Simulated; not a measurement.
# Charge state 0 of V_Cd-V_Se in CdSe (P6_3mc)

One charge state (0) of a complex in CdSe (P6_3mc), run in a cell of 72 host atoms with 1 Cd and 1 Se taken out.

Method: plane-wave PAW DFT, r2SCAN and PBEsol; relaxation and single points of a defect supercell.

This is a report of a sequence of runs, with most program output left out.

**1. The starting structure**

The cell holds 70 atoms: 35 Cd and 35 Se. Its edges and angles: a = 13.023 Å, b = 13.023 Å, c = 14.159 Å, α = 90.0°, β = 90.0°, γ = 120.0°. It derives from CdSe (space group P6_3mc). Nearest the centre at fractional (0.500, 0.667, 0.469): Cd41 at 3.34 Å, Se38 at 3.34 Å, Cd67 at 3.34 Å, Se12 at 3.34 Å, Cd43 at 3.34 Å, Se36 at 3.34 Å, Cd44 at 4.17 Å, Se35 at 4.17 Å.

Screening for the image-charge correction: ε∞ = (8.02, 8.02, 8.09), ε0 = (11.43, 11.43, 12.09), computed on the host (DFPT, PBEsol, on the r2SCAN cell), and a cell off the functional's own equilibrium shifts the ionic part.

The cell's shortest repeat is 13.0 Å.

The run is spin-polarised, with the moment locked to 2 μB.

**2. Relaxation, r2SCAN**

Random displacements of about 0.05 Å break the site symmetry at the start, so that the relaxation can reach a distorted minimum if there is one. Forces are taken at one point at (¼, ¼, ¼). The moment is locked at 2 μB to get this spin state; other moments, where tried, are runs of their own.

File q0_M2.relax/input.yaml:

```yaml
crystal:
  lattice:
    - [13.02269516, 0.0, 0.0]
    - [-6.51134758, 11.27798483, 0.0]
    - [0.0, 0.0, 14.15932694]
  atoms:
    - { symbol: Cd, position: [0.11111111, 0.22222222, 2.861e-05] }
    - { symbol: Cd, position: [0.22222222, 0.11111111, 0.25002861] }
    - { symbol: Se, position: [0.11111111, 0.22222222, 0.18797139] }
    - { symbol: Se, position: [0.22222222, 0.11111111, 0.43797139] }
    - { symbol: Cd, position: [0.11111111, 0.22222222, 0.50002861] }
    - { symbol: Cd, position: [0.22222222, 0.11111111, 0.75002861] }
    - { symbol: Se, position: [0.11111111, 0.22222222, 0.68797139] }
    - { symbol: Se, position: [0.22222222, 0.11111111, 0.93797139] }
    - { symbol: Cd, position: [0.11111111, 0.55555556, 2.861e-05] }
    - { symbol: Cd, position: [0.22222222, 0.44444444, 0.25002861] }
    - { symbol: Se, position: [0.11111111, 0.55555556, 0.18797139] }
    - { symbol: Se, position: [0.22222222, 0.44444444, 0.43797139] }
    - { symbol: Cd, position: [0.11111111, 0.55555556, 0.50002861] }
    - { symbol: Cd, position: [0.22222222, 0.44444444, 0.75002861] }
    - { symbol: Se, position: [0.11111111, 0.55555556, 0.68797139] }
    - { symbol: Se, position: [0.22222222, 0.44444444, 0.93797139] }
    - { symbol: Cd, position: [0.11111111, 0.88888889, 2.861e-05] }
    - { symbol: Cd, position: [0.22222222, 0.77777778, 0.25002861] }
    - { symbol: Se, position: [0.11111111, 0.88888889, 0.18797139] }
    - { symbol: Se, position: [0.22222222, 0.77777778, 0.43797139] }
    - { symbol: Cd, position: [0.11111111, 0.88888889, 0.50002861] }
    - { symbol: Cd, position: [0.22222222, 0.77777778, 0.75002861] }
    - { symbol: Se, position: [0.11111111, 0.88888889, 0.68797139] }
    - { symbol: Se, position: [0.22222222, 0.77777778, 0.93797139] }
    - { symbol: Cd, position: [0.44444444, 0.22222222, 2.861e-05] }
    - { symbol: Cd, position: [0.55555556, 0.11111111, 0.25002861] }
    - { symbol: Se, position: [0.44444444, 0.22222222, 0.18797139] }
    - { symbol: Se, position: [0.55555556, 0.11111111, 0.43797139] }
    - { symbol: Cd, position: [0.44444444, 0.22222222, 0.50002861] }
    - { symbol: Cd, position: [0.55555556, 0.11111111, 0.75002861] }
    - { symbol: Se, position: [0.44444444, 0.22222222, 0.68797139] }
    - { symbol: Se, position: [0.55555556, 0.11111111, 0.93797139] }
    - { symbol: Cd, position: [0.44444444, 0.55555556, 2.861e-05] }
    - { symbol: Cd, position: [0.55555556, 0.44444444, 0.25002861] }
    - { symbol: Se, position: [0.44444444, 0.55555556, 0.18797139] }
    - { symbol: Se, position: [0.55555556, 0.44444444, 0.43797139] }
    - { symbol: Cd, position: [0.55555556, 0.44444444, 0.75002861] }
    - { symbol: Se, position: [0.44444444, 0.55555556, 0.68797139] }
    - { symbol: Se, position: [0.55555556, 0.44444444, 0.93797139] }
    - { symbol: Cd, position: [0.44444444, 0.88888889, 2.861e-05] }
    - { symbol: Cd, position: [0.55555556, 0.77777778, 0.25002861] }
    - { symbol: Se, position: [0.44444444, 0.88888889, 0.18797139] }
    - { symbol: Cd, position: [0.44444444, 0.88888889, 0.50002861] }
    - { symbol: Cd, position: [0.55555556, 0.77777778, 0.75002861] }
    - { symbol: Se, position: [0.44444444, 0.88888889, 0.68797139] }
    - { symbol: Se, position: [0.55555556, 0.77777778, 0.93797139] }
    - { symbol: Cd, position: [0.77777778, 0.22222222, 2.861e-05] }
    - { symbol: Cd, position: [0.88888889, 0.11111111, 0.25002861] }
    - { symbol: Se, position: [0.77777778, 0.22222222, 0.18797139] }
    - { symbol: Se, position: [0.88888889, 0.11111111, 0.43797139] }
    - { symbol: Cd, position: [0.77777778, 0.22222222, 0.50002861] }
    - { symbol: Cd, position: [0.88888889, 0.11111111, 0.75002861] }
    - { symbol: Se, position: [0.77777778, 0.22222222, 0.68797139] }
    - { symbol: Se, position: [0.88888889, 0.11111111, 0.93797139] }
    - { symbol: Cd, position: [0.77777778, 0.55555556, 2.861e-05] }
    - { symbol: Cd, position: [0.88888889, 0.44444444, 0.25002861] }
    - { symbol: Se, position: [0.77777778, 0.55555556, 0.18797139] }
    - { symbol: Se, position: [0.88888889, 0.44444444, 0.43797139] }
    - { symbol: Cd, position: [0.77777778, 0.55555556, 0.50002861] }
    - { symbol: Cd, position: [0.88888889, 0.44444444, 0.75002861] }
    - { symbol: Se, position: [0.77777778, 0.55555556, 0.68797139] }
    - { symbol: Se, position: [0.88888889, 0.44444444, 0.93797139] }
    - { symbol: Cd, position: [0.77777778, 0.88888889, 2.861e-05] }
    - { symbol: Cd, position: [0.88888889, 0.77777778, 0.25002861] }
    - { symbol: Se, position: [0.77777778, 0.88888889, 0.18797139] }
    - { symbol: Se, position: [0.88888889, 0.77777778, 0.43797139] }
    - { symbol: Cd, position: [0.77777778, 0.88888889, 0.50002861] }
    - { symbol: Cd, position: [0.88888889, 0.77777778, 0.75002861] }
    - { symbol: Se, position: [0.77777778, 0.88888889, 0.68797139] }
    - { symbol: Se, position: [0.88888889, 0.77777778, 0.93797139] }
  host:
    repeats: [3, 3, 2]
    atoms:
      - { symbol: Cd, position: [0.33333333, 0.66666667, 5.722e-05] }
      - { symbol: Cd, position: [0.66666667, 0.33333333, 0.50005722] }
      - { symbol: Se, position: [0.33333333, 0.66666667, 0.37594278] }
      - { symbol: Se, position: [0.66666667, 0.33333333, 0.87594278] }
basis:
  ecutwfc: 500
  xc_grid: 2
hamiltonian:
  xc: r2scan
  pseudopotentials: { kind: paw, paw: { folder: soft_1 } }
kpoints:
  mp_grid: { grid: [1, 1, 1], shift: [0.25, 0.25, 0.25] }
magnetization:
  spin_polarized: true
  initial_magnetization: 2
  spin_locking: { lock_magnetization: hard }
scf:
  occupations: { method: fixed }
  max_iter: 80
output:
  forces: true
  charged_corrections:
    epsilon: [8.02, 8.02, 8.09]
    static_epsilon: [11.43, 11.43, 12.09]
    defect_position: [0.5, 0.666667, 0.469]
relax:
  f_tol: 0.02
  max_steps: 80
  random_displacement: { amplitude: 0.05, seed: 7179 }
checkpoint:
  write: "../q0_M2.relax.run"
  compress: false
  write_wavefunctions: true
  write_every: 100000
```

Launch:

```
> dft run input.yaml --threads 32 --pin off --max-ram 56524MiB --backend cuda --events-out ev --progress --plain --runs-dir out --max-vram 78GiB
```

Wall time 53 s (1 × NVIDIA GB200 with 32 threads of Arm Neoverse V2, shared host); peak memory 6.4 GiB; 2.1 min of CPU time.

Step by step:

| step | energy less that of the first step (eV) | largest force component (eV/Å) |
| --- | --- | --- |
| 1 | 0.0000 | 0.7365 |
| 2 | -0.5400 | 0.4242 |
| 3 | -0.6822 | 0.1367 |
| 4 | -0.6920 | 0.1094 |
| 5 | -0.7085 | 0.1768 |
| 6 | -0.7323 | 0.1132 |
| 7 | -0.7575 | 0.0909 |
| 8 | -0.7654 | 0.0837 |
| 9 | -0.7752 | 0.0563 |
| 10 | -0.7796 | 0.0373 |
| 11 | -0.7820 | 0.0175 |
| 12 | -0.7820 | 0.0176 |
| 13 | -0.7824 | 0.0171 |

The atoms that moved most (Å, from the sites as typed, ahead of the random displacement, the mean shift of all atoms taken out):

| atom | dx | dy | dz | length |
| --- | --- | --- | --- | --- |
| Cd67 | 0.515 | 0.306 | 0.212 | 0.635 |
| Cd41 | -0.247 | 0.099 | 0.321 | 0.417 |
| Cd43 | 0.148 | -0.102 | -0.309 | 0.357 |
| Se38 | 0.055 | -0.064 | -0.268 | 0.281 |
| Se45 | 0.102 | -0.073 | -0.211 | 0.245 |
| Cd44 | -0.008 | -0.202 | -0.069 | 0.213 |
| Se65 | -0.164 | -0.061 | 0.113 | 0.208 |
| Se12 | 0.149 | 0.111 | 0.055 | 0.194 |

The largest force component ends at 0.0171 eV/Å, within the tolerance of 0.02 eV/Å. The energy fell by 0.78 eV, counted from the randomly displaced start.

Neighbours of the ideal centre at the end:

| atom | distance (Å) |
| --- | --- |
| Cd41 | 3.098 |
| Se38 | 3.128 |
| Cd43 | 3.146 |
| Se12 | 3.161 |
| Se36 | 3.263 |
| Cd67 | 3.938 |
| Se35 | 4.022 |
| Cd44 | 4.051 |

**3. Levels and charges at this geometry**

Defect states can disperse in a cell of this size, so the energy is taken again at a 2×2×2 shifted mesh, on the relaxed structure. This run also reports how far each state near the gap is spread, and the spin density at the nuclei.

The sampling is now a 2×2×2 shifted mesh.

File q0_M2.point/input.yaml:

```yaml
crystal:
  checkpoint: "../q0_M2.relax.run"
  host: checkpoint
basis:
  ecutwfc: 500
  xc_grid: 2
hamiltonian:
  xc: r2scan
  pseudopotentials: { kind: paw, paw: { folder: soft_1 } }
kpoints:
  mp_grid: { grid: [2, 2, 2], shift: [0.5, 0.5, 0.5] }
magnetization:
  spin_polarized: true
  initial_magnetization: 2
  spin_locking: { lock_magnetization: hard }
scf:
  occupations: { method: fermi_dirac, width: 0.01 }
  max_iter: 80
output:
  forces: true
  eigenvalues: true
  charged_corrections:
    epsilon: [8.02, 8.02, 8.09]
    static_epsilon: [11.43, 11.43, 12.09]
    defect_position: [0.5, 0.666667, 0.469]
  eigenstates: { localisation: true }
  populations: true
  efg: {}
  band_densities: [{ bands: [v1, v1] }, { bands: [c1, c1] }]
  write_density: true
  write_potential: true
  volumetric_format: npy
checkpoint:
  read: "../q0_M2.relax.run"
  write: "../q0_M2.point.run"
  compress: false
  write_wavefunctions: false
  write_every: 100000
```

It took 28 s on 1 × NVIDIA GB200 with 32 threads; peak memory 8.3 GiB.

Under r2SCAN at a 2×2×2 shifted mesh the largest force component on this structure is 0.08 eV/Å.

States next to the filling edge at the first k-point, on the run's own zero (eigenstates.tsv). The participation number counts the atoms that a state is spread over, of 70; bands count from 0.

| spin | band | energy (eV) | occupation | participation | largest share on | share |
| --- | --- | --- | --- | --- | --- | --- |
| down | 623 | 5.828 | 1.00 | 41.0 | Se61 | 0.05 |
| down | 624 | 5.865 | 1.00 | 41.2 | Se31 | 0.04 |
| down | 625 | 5.900 | 1.00 | 46.3 | Se12 | 0.04 |
| down | 626 | 5.960 | 1.00 | 40.9 | Se36 | 0.07 |
| down | 627 | 6.020 | 1.00 | 32.4 | Se12 | 0.11 |
| down | 628 | 6.138 | 1.00 | 13.0 | Se38 | 0.20 |
| down | 629 | 6.279 | 0.00 | 7.4 | Se36 | 0.32 |
| down | 630 | 7.789 | 0.00 | 7.1 | Cd41 | 0.26 |
| down | 631 | 8.651 | 0.00 | 60.5 | Cd67 | 0.05 |
| down | 632 | 9.002 | 0.00 | 36.1 | Cd43 | 0.09 |
| down | 633 | 9.215 | 0.00 | 60.2 | Cd43 | 0.03 |
| up | 625 | 5.870 | 1.00 | 46.0 | Se36 | 0.04 |
| up | 626 | 5.893 | 1.00 | 41.2 | Se38 | 0.05 |
| up | 627 | 5.944 | 1.00 | 20.0 | Se12 | 0.16 |
| up | 628 | 6.053 | 1.00 | 30.8 | Se38 | 0.10 |
| up | 629 | 6.077 | 1.00 | 29.5 | Se38 | 0.11 |
| up | 630 | 6.974 | 1.00 | 6.7 | Cd41 | 0.27 |
| up | 631 | 8.587 | 0.00 | 61.8 | Cd67 | 0.04 |
| up | 632 | 8.880 | 0.00 | 20.6 | Cd43 | 0.15 |
| up | 633 | 9.177 | 0.00 | 61.1 | Cd67 | 0.04 |
| up | 634 | 9.293 | 0.00 | 40.3 | Cd67 | 0.09 |
| up | 635 | 9.472 | 0.00 | 52.9 | Cd67 | 0.06 |

Under r2SCAN at the first k-point of a 2×2×2 shifted mesh, the highest filled state is spin up, spread over 7 of 70 atoms, and the lowest empty one, 0.69 eV below it, is spin down, spread over 7 of 70 atoms.

The largest moments in the atoms' spheres: Se36 0.20, Se12 0.10, Cd41 0.07, Se38 0.07, Cd43 0.06, Se28 0.05 μB.

Isotropic hyperfine couplings from the contact spin densities (Fermi contact term with core polarisation, no dipolar part), the largest:

| atom | isotope | distance from the centre (Å) | contact spin density (e/Å³) | A (MHz) |
| --- | --- | --- | --- | --- |
| Cd41 | 111Cd | 3.10 | 13.8 | -973.8 |
| Cd43 | 111Cd | 3.15 | 11.5 | -814.2 |
| Se42 | 77Se | 5.27 | 0.896 | 56.8 |
| Se36 | 77Se | 3.26 | 0.884 | 56.1 |
| Cd59 | 111Cd | 4.49 | -0.713 | 50.3 |
| Se28 | 77Se | 5.48 | 0.712 | 45.1 |
| Cd34 | 111Cd | 4.39 | -0.590 | 41.6 |
| Se20 | 77Se | 4.50 | 0.647 | 41.0 |
| Cd13 | 111Cd | 4.50 | -0.526 | 37.1 |
| Se12 | 77Se | 3.16 | 0.553 | 35.1 |

**4. Levels and charges at this geometry, PBEsol**

PBEsol on the same structure is run to see how far the result rests on the functional, though not on the errors that semilocal functionals share; the sampling changes too, to one point at (¼, ¼, ¼), so differences hold both changes. This run also reports how far each state near the gap is spread, and the spin density at the nuclei.

The sampling is now one point at (¼, ¼, ¼).

File q0_M2.pbesol/input.yaml:

```yaml
crystal:
  checkpoint: "../q0_M2.relax.run"
  host: checkpoint
basis:
  ecutwfc: 420
  xc_grid: 2
hamiltonian:
  xc: pbesol
  pseudopotentials: { kind: paw, paw: { folder: soft_1 }, xc_functional: pbe }
kpoints:
  mp_grid: { grid: [1, 1, 1], shift: [0.25, 0.25, 0.25] }
magnetization:
  spin_polarized: true
  initial_magnetization: 2
  spin_locking: { lock_magnetization: hard }
scf:
  occupations: { method: fermi_dirac, width: 0.01 }
  max_iter: 80
output:
  forces: true
  eigenvalues: true
  charged_corrections:
    epsilon: [8.02, 8.02, 8.09]
    static_epsilon: [11.43, 11.43, 12.09]
    defect_position: [0.5, 0.666667, 0.469]
  eigenstates: { localisation: true }
  populations: true
  efg: {}
  band_densities: [{ bands: [v1, v1] }, { bands: [c1, c1] }]
  write_density: true
  write_potential: true
  volumetric_format: npy
  elf: true
checkpoint:
  write: "../q0_M2.pbesol.run"
  compress: false
  write_wavefunctions: false
  write_every: 100000
```

Elapsed: 8.9 s, on 1 × NVIDIA GB200 with 32 threads; peak memory 2.8 GiB; 1.9 min of CPU time.

Under PBEsol at one point at (¼, ¼, ¼) the largest force component on this structure is 0.14 eV/Å, so it isn't at rest in these settings.

Under PBEsol at one point at (¼, ¼, ¼), the highest filled state is spin up, spread over 7 of 70 atoms, and the lowest empty one, 0.78 eV below it, is spin down, spread over 11 of 70 atoms.

The largest moments in the atoms' spheres: Se36 0.19, Se12 0.10, Cd41 0.07, Se38 0.06, Cd43 0.06, Se28 0.05 μB.

Contact couplings A = (2/3) μ0 ge μB gN μN ρs / (2S h), for each element's most abundant magnetic isotope:

| atom | isotope | distance from the centre (Å) | contact spin density (e/Å³) | A (MHz) |
| --- | --- | --- | --- | --- |
| Cd41 | 111Cd | 3.10 | 13.2 | -929.8 |
| Cd43 | 111Cd | 3.15 | 10.8 | -762.0 |
| Se42 | 77Se | 5.27 | 0.729 | 46.2 |
| Cd40 | 111Cd | 7.45 | 0.483 | -34.1 |
| Cd59 | 111Cd | 4.49 | -0.456 | 32.2 |

From the caveats of place-levels on the r2SCAN run of this state at a 2×2×2 shifted mesh, each cut to its opening words:

- charge 0 (2 μB): its displacements don't fall off away from the defect: farther atoms stand 0.05 Å off the host's places
- charge 0 (2 μB): its moments are held at its close (magnetization.spin_locking), by a field of 0.376 eV a Bohr magneton, and its energy and levels are of the state that this [...]
- charge 0 (2 μB): flagged: stability check not made

**5. Results**

```
charge                                                                     : 0
total moment                                                               : 2.00 μB, locked in the input
energy over the lowest state of this charge, uncorrected                   : 1.95 eV
energy gained in the first finished relaxation of this state as set up     : 0.78 eV, from the randomly displaced start
largest displacement from the ideal sites (r2SCAN)                         : 0.63 Å
atoms nearest to the centre (r2SCAN)                                       : Cd 3.10, Se 3.13, Cd 3.15, Se 3.16, Se 3.26, Cd 3.94 Å
highest filled state at the first k-point (r2SCAN, 2×2×2 shifted mesh)     : spin up, spread over 7 of 70 atoms
lowest empty state at the first k-point (r2SCAN, 2×2×2 shifted mesh)       : 0.69 eV below it, spin down, spread over 7 of 70 atoms
largest contact hyperfine coupling (r2SCAN, 2×2×2 shifted mesh)            : -974 MHz (111Cd, Cd41)
highest filled state at the first k-point (PBEsol, one point at (¼, ¼, ¼)) : spin up, spread over 7 of 70 atoms
lowest empty state at the first k-point (PBEsol, one point at (¼, ¼, ¼))   : 0.78 eV below it, spin down, spread over 11 of 70 atoms
largest contact hyperfine coupling (PBEsol, one point at (¼, ¼, ¼))        : -930 MHz (111Cd, Cd41)
```

In words: At charge 0 the cell relaxes by 0.78 eV from its start (a figure that depends in part on that start) in its first finished relaxation; after the last one (r2SCAN) atoms stand up to 0.63 Å from the ideal sites; at the first k-point (r2SCAN, 2×2×2 shifted mesh) the highest filled state is spread over 7 of 70 atoms and the lowest empty one lies 0.69 eV below it. place-levels (r2SCAN) holds charge 0 at 0 μB (lowest) and 2 μB (1.83 eV over the lowest), and puts (+1/0) at -0.01 eV (with band filling) (no change of the lowest state) and (0/−1) at 2.01 eV (no change of the lowest state) above the valence top, with a gap of 1.10 eV. Another run of this charge, with another spin or start, lies 1.95 eV lower under r2SCAN at a 2×2×2 shifted mesh, so this is not the ground state. The energy fell by 0.782 eV from the randomly displaced start; against the sites as typed, Cd67 ends farthest off, by 0.63 Å, once the mean shift is taken out. Limits (r2SCAN results): r2SCAN makes the gap too small and tends to spread out bound carriers; spin–orbit coupling, which can matter with heavy atoms, is left out.

[Logs are printed without paths, hosts, clocks, repeated set-up lines and the standing remarks that a program may print on its own settings, such as how far it seeks lower states.]

[Hosts, paths, dates, database ids (printed as entryN), source tags and the programs' standing remarks are cut or masked in the printed files.]

[A defect's name tells the site on which it was built; relaxed atoms can leave that site.]

[For some hosts the program warned that the k-mesh of the response run may be too coarse for force constants and the static dielectric constant; such warnings are not shown here.]
